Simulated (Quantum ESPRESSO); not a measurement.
# SnS2 (P6_3mc): phonons by level of theory, part 2 of 2

How much do the vibrations of SnS2 (P6_3mc) move from one level of theory to another?

Quantum ESPRESSO 7.5; DFT LDA, scalar-relativistic, plane waves, PseudoDojo norm-conserving pseudopotentials.

So far. Step 12 (Linear response at Γ, PBE, PseudoDojo NC): The acoustic modes at Γ come out as far as 2.0 cm⁻¹ from zero, where they should vanish, a small numerical error; the Born charges miss their sum rule by 0.35 e, too much: mesh or cutoff is short for the field response. Step 13 (Modes with the sum rule, PBE, PseudoDojo NC): With PBE and PseudoDojo NC the highest optical mode lies at 342 cm⁻¹, -2.2 % from the first level, in a cell 21.6 % larger.

### 16. Modes along a direction of q (0 0 1)

Input file dynmat.in:

```
&input
   fildyn = 'g.dyn'
   asr = 'crystal'
   fileig = 'dynmat.eig'
   q(1) = 0.0
   q(2) = 0.0
   q(3) = 1.0
/
```

On the command line:

```console
$ dynmat.x -in dynmat.in > dynmat.out
```

It took 0.46 s on 1 thread of Arm Neoverse V2, shared host.

Read from the output:

* highest mode moved by the LO-TO term: 341.5 cm⁻¹

Zone-centre frequencies as printed; negative means imaginary. Modes:

```tsv
mode	frequency (cm⁻¹)
1	0
2	0
3	0
4	8.98
5	8.98
6	17.49
7	186.7
8	186.7
9	187.7
10	187.7
11	193.6
12	193.6
13	194.5
14	194.5
15	293.9
16	294.5
17	341.5
18	342.1
```

The field moves one mode, from 332 to 342 cm⁻¹; the others stay.

### 17. Relaxation, PBEsol, PseudoDojo NC

The potential files change with the level, under the same file names as before.

This step: DFT PBEsol, scalar-relativistic, plane waves, PseudoDojo norm-conserving pseudopotentials (Quantum ESPRESSO 7.5).

Input file relax.in:

```
&control
   calculation = 'vc-relax'
   prefix = 'x'
   outdir = './tmp'
   pseudo_dir = './pseudo'
   tprnfor = .true.
   tstress = .true.
   forc_conv_thr = 2.0d-05
   etot_conv_thr = 1.0d-07
   nstep = 40
/
&system
   ibrav = 4
   celldm(1) = 6.87035074
   celldm(3) = 3.13654306
   nat = 6
   ntyp = 2
   ecutwfc = 86
   occupations = 'fixed'
   nbnd = 28
/
&electrons
   conv_thr = 1.0d-11
   mixing_beta = 0.7
   electron_maxstep = 100
/
&ions
/
&cell
   press_conv_thr = 0.2
/
ATOMIC_SPECIES
 Sn    118.7100  Sn.upf
 S      32.0600  S.upf
ATOMIC_POSITIONS crystal
 Sn     0.333333333   0.666666667   0.625112586
 Sn     0.666666667   0.333333333   0.125112586
 S      0.666666667   0.333333333   0.753600381
 S      0.333333333   0.666666667   0.253600381
 S      0.000000000   0.000000000  -0.003710967
 S      0.000000000   0.000000000   0.496289033
K_POINTS automatic
 6 6 2 0 0 0
```

On the command line:

```console
$ OMP_NUM_THREADS=1 mpirun -n 4 pw.x -nk 4 -in relax.in > relax.out
```

The job ended after 6.6 min (4 MPI ranks).

Relaxation path:

```tsv
step	energy less that of the first step (eV)	largest force (eV/Å)	pressure (GPa)	volume (Å³)
1	0.0000	0.1109	2.07	130.53
2	-0.0138	0.0193	1.02	131.92
3	-0.0191	0.1129	0.15	133.32
4	-0.0206	0.1202	-0.03	133.82
5	-0.0225	0.1132	-0.14	134.29
6	-0.0250	0.0935	-0.20	134.88
7	-0.0281	0.0606	-0.23	135.65
8	-0.0313	0.0145	-0.20	136.64
9	-0.0340	0.0406	-0.11	137.90
10	-0.0360	0.0644	-0.02	138.76
11	-0.0387	0.0671	0.07	139.82
12	-0.0403	0.0335	0.08	140.46
13	-0.0405	0.0077	0.03	140.47
14	-0.0406	0.0008	0.00	140.39
15	-0.0406	0.0004	0.00	140.34
16	-0.0408	0.0003	0.00	140.34
```

```tsv
conventional cell, symmetrised	before	after	change
a (Å)	3.636	3.658	+0.6 %
b (Å)	3.636	3.658	+0.6 %
c (Å)	11.403	12.112	+6.2 %
volume (Å³/atom)	21.76	23.39	+7.5 %
```

The atoms that moved most (Å, as changes of fractional coordinates times the final cell):

```tsv
atom	dx	dy	dz	length
S6	0.000	0.000	0.085	0.085
S5	0.000	0.000	0.085	0.085
S4	0.000	0.000	-0.083	0.083
S3	0.000	0.000	-0.083	0.083
```

Final coordinates:

```xyz
6
Lattice="3.6578 0.0000 0.0000 -1.8289 3.1677 0.0000 0.0000 0.0000 12.1125" Properties=species:S:1:pos:R:3 pbc="T T T"
Sn    0.0000    2.1118    7.5706
Sn    1.8289    1.0559    1.5143
S     1.8289    1.0559    9.0446
S     0.0000    2.1118    2.9883
S     0.0000    0.0000    0.0396
S     0.0000    0.0000    6.0958
```

This step gave:

- volume per atom: 23.39 Å³
- pressure: -0.002 GPa
- gap on the k-mesh: 1.250 eV

The volume changes by +7.5 % from the cell with which this run began.

### 18. Self-consistent run for the response, PBEsol, PseudoDojo NC

Input file scf.in:

```
&control
   calculation = 'scf'
   prefix = 'x'
   outdir = './tmp'
   pseudo_dir = './pseudo'
   tprnfor = .true.
   tstress = .true.
/
&system
   ibrav = 4
   celldm(1) = 6.91216345
   celldm(3) = 3.31144618
   nat = 6
   ntyp = 2
   ecutwfc = 72.0
   occupations = 'fixed'
   nbnd = 28
/
&electrons
   conv_thr = 1.0d-12
   mixing_beta = 0.7
   electron_maxstep = 100
/
ATOMIC_SPECIES
 Sn    118.7100  Sn.upf
 S      32.0600  S.upf
ATOMIC_POSITIONS crystal
 Sn     0.333333333   0.666666667   0.625022143
 Sn     0.666666667   0.333333333   0.125022143
 S      0.666666667   0.333333333   0.746714150
 S      0.333333333   0.666666667   0.246714150
 S      0.000000000   0.000000000   0.003265707
 S      0.000000000   0.000000000   0.503265707
K_POINTS automatic
 6 6 2 0 0 0
```

On the command line:

```console
$ OMP_NUM_THREADS=1 mpirun -n 4 pw.x -nk 4 -in scf.in > scf.out
```

Elapsed: 27 s, on 4 MPI ranks.

This step gave:

* pressure: -0.007667 GPa

### 19. Linear response at Γ, PBEsol, PseudoDojo NC

It starts from a fresh copy of the ground state of step 18.

Input file ph.in:

```
phonons
&inputph
   prefix = 'x'
   outdir = './tmp'
   fildyn = 'g.dyn'
   tr2_ph = 1.0d-18
   epsil = .true.
/
0.000000000000 0.000000000000 0.000000000000
```

On the command line:

```console
$ OMP_NUM_THREADS=1 mpirun -n 4 ph.x -nk 4 -in ph.in > ph.out
```

Wall time 25 min (4 MPI ranks); 1.6 h of CPU time.

Numbers from this step:

```
miss of the charge sum rule                                       : 0.4283 e
largest acoustic frequency at the zone centre before the sum rule : -1.13 cm⁻¹
highest optical zone-centre mode (no LO-TO term)                  : 350.4 cm⁻¹
lowest optical zone-centre mode                                   : 19.94 cm⁻¹
mean high-frequency dielectric constant                           : 7.901
largest Born charge in size (third of the trace)                  : 3.809 e
```

Born charge (rows field, columns displacement), before the sum rule (e), principal values of the symmetric part by kind of site:

```tsv
atom	atoms with these values	low	middle	high	mean
Sn1	2	1.62	4.90	4.90	3.81
S3	2	-2.56	-2.56	-0.81	-1.98
S5	2	-2.56	-2.56	-0.83	-1.98
```

In full for S5:

```
-2.56  0.00  0.00
 0.00 -2.56  0.00
 0.00  0.00 -0.83
```

The acoustic modes at Γ come out as far as 1.1 cm⁻¹ from zero, where they should vanish, a small numerical error; the Born charges miss their sum rule by 0.43 e, too much: mesh or cutoff is short for the field response.

### 20. Zone-centre analysis, PBEsol, PseudoDojo NC

Input file dynmat.in:

```
&input
   fildyn = 'g.dyn'
   asr = 'crystal'
   fileig = 'dynmat.eig'
   lperm = .true.
/
```

On the command line:

```console
$ dynmat.x -in dynmat.in > dynmat.out
```

Elapsed: 0.47 s, on 1 thread.

Numbers from this step:

- mean static dielectric constant: 14.72

Unit eigenvectors of the mass-weighted matrix after the sum rule; no LO-TO term. The modes at Γ (shares of kinetic energy by element, %):

```tsv
mode	frequency (cm⁻¹)	Sn %	S %
1	0.0	65	35
2	0.0	65	35
3	0.0	65	35
4	19.9	67	33
5	19.9	67	33
6	27.5	65	35
7	192.0	1	99
8	192.0	1	99
9	196.3	0	100
10	196.3	0	100
11	203.8	35	65
12	203.8	35	65
13	207.9	33	67
14	207.9	33	67
15	302.3	0	100
16	302.7	0	100
17	338.6	35	65
18	350.4	35	65
```

With PBEsol and PseudoDojo NC the highest optical mode lies at 350 cm⁻¹, +0.2 % from the first level, in a cell 7.5 % larger.

### 21. Check by a frozen phonon, PBEsol, PseudoDojo NC

Input file frozen.in:

```
&control
   calculation = 'scf'
   prefix = 'x'
   outdir = './tmp'
   pseudo_dir = './pseudo'
   tprnfor = .true.
/
&system
   ibrav = 4
   celldm(1) = 6.91216345
   celldm(3) = 3.31144618
   nat = 6
   ntyp = 2
   ecutwfc = 72.0
   occupations = 'fixed'
   nbnd = 28
/
&electrons
   conv_thr = 1.0d-11
   mixing_beta = 0.7
   electron_maxstep = 100
/
ATOMIC_SPECIES
 Sn    118.7100  Sn.upf
 S      32.0600  S.upf
ATOMIC_POSITIONS crystal
 Sn     0.333333333   0.666666667   0.625685572
 Sn     0.666666667   0.333333333   0.124358713
 S      0.666666667   0.333333333   0.745485540
 S      0.333333333   0.666666667   0.247942760
 S      0.000000000   0.000000000   0.004504100
 S      0.000000000   0.000000000   0.502027314
K_POINTS automatic
 6 6 2 0 0 0
```

On the command line:

```console
$ OMP_NUM_THREADS=1 mpirun -n 4 pw.x -nk 4 -in frozen.in > frozen.out
```

Wall time 27 s (4 MPI ranks).

Numbers from this step:

- gap on the k-mesh: 1.238 eV
- frequency from the forces: 350.4 cm⁻¹
- frequency from linear response: 350.4 cm⁻¹

The forces give 350.4 cm⁻¹ against 350.4 cm⁻¹ from linear response after the sum rule.

### 22. A frozen mode, PBEsol, PseudoDojo NC

Input file frozen.in:

```
&control
   calculation = 'scf'
   prefix = 'x'
   outdir = './tmp'
   pseudo_dir = './pseudo'
   tprnfor = .true.
/
&system
   ibrav = 4
   celldm(1) = 6.91216345
   celldm(3) = 3.31144618
   nat = 6
   ntyp = 2
   ecutwfc = 72.0
   occupations = 'fixed'
   nbnd = 28
/
&electrons
   conv_thr = 1.0d-11
   mixing_beta = 0.7
   electron_maxstep = 100
/
ATOMIC_SPECIES
 Sn    118.7100  Sn.upf
 S      32.0600  S.upf
ATOMIC_POSITIONS crystal
 Sn     0.335045552   0.671401945   0.625022143
 Sn     0.664954448   0.328598055   0.125022143
 S      0.668285255   0.337810937   0.746714150
 S      0.331714745   0.662189063   0.246714150
 S     -0.001676367  -0.004637461   0.003265707
 S      0.001676367   0.004637461   0.503265707
K_POINTS automatic
 6 6 2 0 0 0
```

Elapsed: 58 s, on 4 MPI ranks.

This step gave:

```
gap on the k-mesh              : 1.244 eV
frequency from the forces      : 20.2 cm⁻¹
frequency from linear response : 19.9 cm⁻¹
```

The forces give 20.2 cm⁻¹ against 19.9 cm⁻¹ from linear response after the sum rule.

### 23. The LO-TO splitting (0 0 1)

Input file dynmat.in:

```
&input
   fildyn = 'g.dyn'
   asr = 'crystal'
   fileig = 'dynmat.eig'
   q(1) = 0.0
   q(2) = 0.0
   q(3) = 1.0
/
```

On the command line:

```console
$ dynmat.x -in dynmat.in > dynmat.out
```

Elapsed: 0.47 s, on 1 thread.

Numbers from this step:

| Property | Result |
| --- | --- |
| highest mode moved by the LO-TO term | 349.9 cm⁻¹ |

Zone-centre frequencies as printed; negative means imaginary. Modes:

```tsv
mode	frequency (cm⁻¹)
1	0
2	0
3	0
4	19.94
5	19.94
6	27.48
7	192
8	192
9	196.3
10	196.3
11	203.8
12	203.8
13	207.9
14	207.9
15	302.3
16	302.7
17	349.9
18	350.4
```

The field moves one mode, from 339 to 350 cm⁻¹; the others stay.

### 24. All levels side by side

Crystal sum rule. Levels:

```tsv
functional	potentials	ecutwfc (Ry)	k mesh	volume (Å³/atom)	pressure (GPa)	gap (eV)	optical mode 1 (cm⁻¹)	optical mode 2 (cm⁻¹)	optical mode 3 (cm⁻¹)	optical mode 4 (cm⁻¹)	optical mode 5 (cm⁻¹)	optical mode 6 (cm⁻¹)	optical mode 7 (cm⁻¹)	optical mode 8 (cm⁻¹)	optical mode 9 (cm⁻¹)	optical mode 10 (cm⁻¹)	optical mode 11 (cm⁻¹)	optical mode 12 (cm⁻¹)	mean ε∞	CPU time (s)
LDA	PseudoDojo norm-conserving	72	6x6x2	21.76	-0.01	0.809	30.8	30.8	46.91	193.1	193.1	202.4	202.4	207.2	207.2	216.5	216.5	304.5	9.495	5811
PBE	PseudoDojo norm-conserving	72	6x6x2	26.44	0.05	1.452	8.98	8.98	17.49	186.7	186.7	187.7	187.7	193.6	193.6	194.5	194.5	293.9	6.544	6884
PBEsol	PseudoDojo norm-conserving	72	6x6x2	23.39	-0.01	1.25	19.94	19.94	27.48	192	192	196.3	196.3	203.8	203.8	207.9	207.9	302.3	7.901	6001
```

### 25. Results

| Item | Value |
| --- | --- |
| space group after relaxation | P6_3mc |
| volume per atom | 21.8 Å³ |
| gap on the k-mesh | 0.809 eV |
| highest optical zone-centre mode (no LO-TO term) | 349.8 cm⁻¹ |
| lowest optical zone-centre mode | 30.8 cm⁻¹ |
| highest mode moved by the LO-TO term (probably not converged in the k mesh) | 349.2 cm⁻¹ |
| mean high-frequency dielectric constant (probably not converged in the k mesh) | 9.49 |
| largest Born charge in size (third of the trace) (probably not converged in the k mesh) | 3.94 e |
| mean static dielectric constant (probably not converged in the k mesh) | 16.8 |
| imaginary optical modes at the zone centre, first level (no q mesh in this session) | none |
| highest listed optical mode, LDA with PseudoDojo NC | 304.5 cm⁻¹ |
| highest listed optical mode, PBE with PseudoDojo NC | 293.9 cm⁻¹ |
| highest listed optical mode, PBEsol with PseudoDojo NC | 302.3 cm⁻¹ |

**Reading.** Counted from their means, the levels span 19.6 % in volume and 3.5 % in the highest listed mode. Levels with a larger cell give a softer mode. ε∞ runs from 6.544 to 9.495 over the levels. At the LDA level the optical modes of SnS2 (P6_3mc) at the zone centre (no LO-TO term) run from 31 to 350 cm⁻¹. Along the directions run, the highest mode that the macroscopic field moves lies at 349 cm⁻¹. Lattice motion raises the mean dielectric constant from 9.495 to 16.81. The Born charges miss their sum rule by 0.46 e, a sign that the k mesh or the cutoff is short for the field response. ε∞, the Born charges and what follows from them are probably not converged in the k mesh. Of the 15 optical modes, 6 are Raman active alone, 3 are silent and 6 are both infrared and Raman active. These are harmonic frequencies at zero temperature: anharmonic shifts and linewidths and thermal expansion are left out. The structure comes from a database and need not be the phase that is stable at ambient conditions.

[Host names and launcher messages were left out of these logs when they were recorded.]

[Logs are printed without paths, hosts, clocks, repeated set-up lines and the standing remarks that a program may print on its own settings, such as how far it seeks lower states.]

[Hosts, paths, dates, database ids (printed as entryN), source tags and the programs' standing remarks are cut or masked in the printed files.]
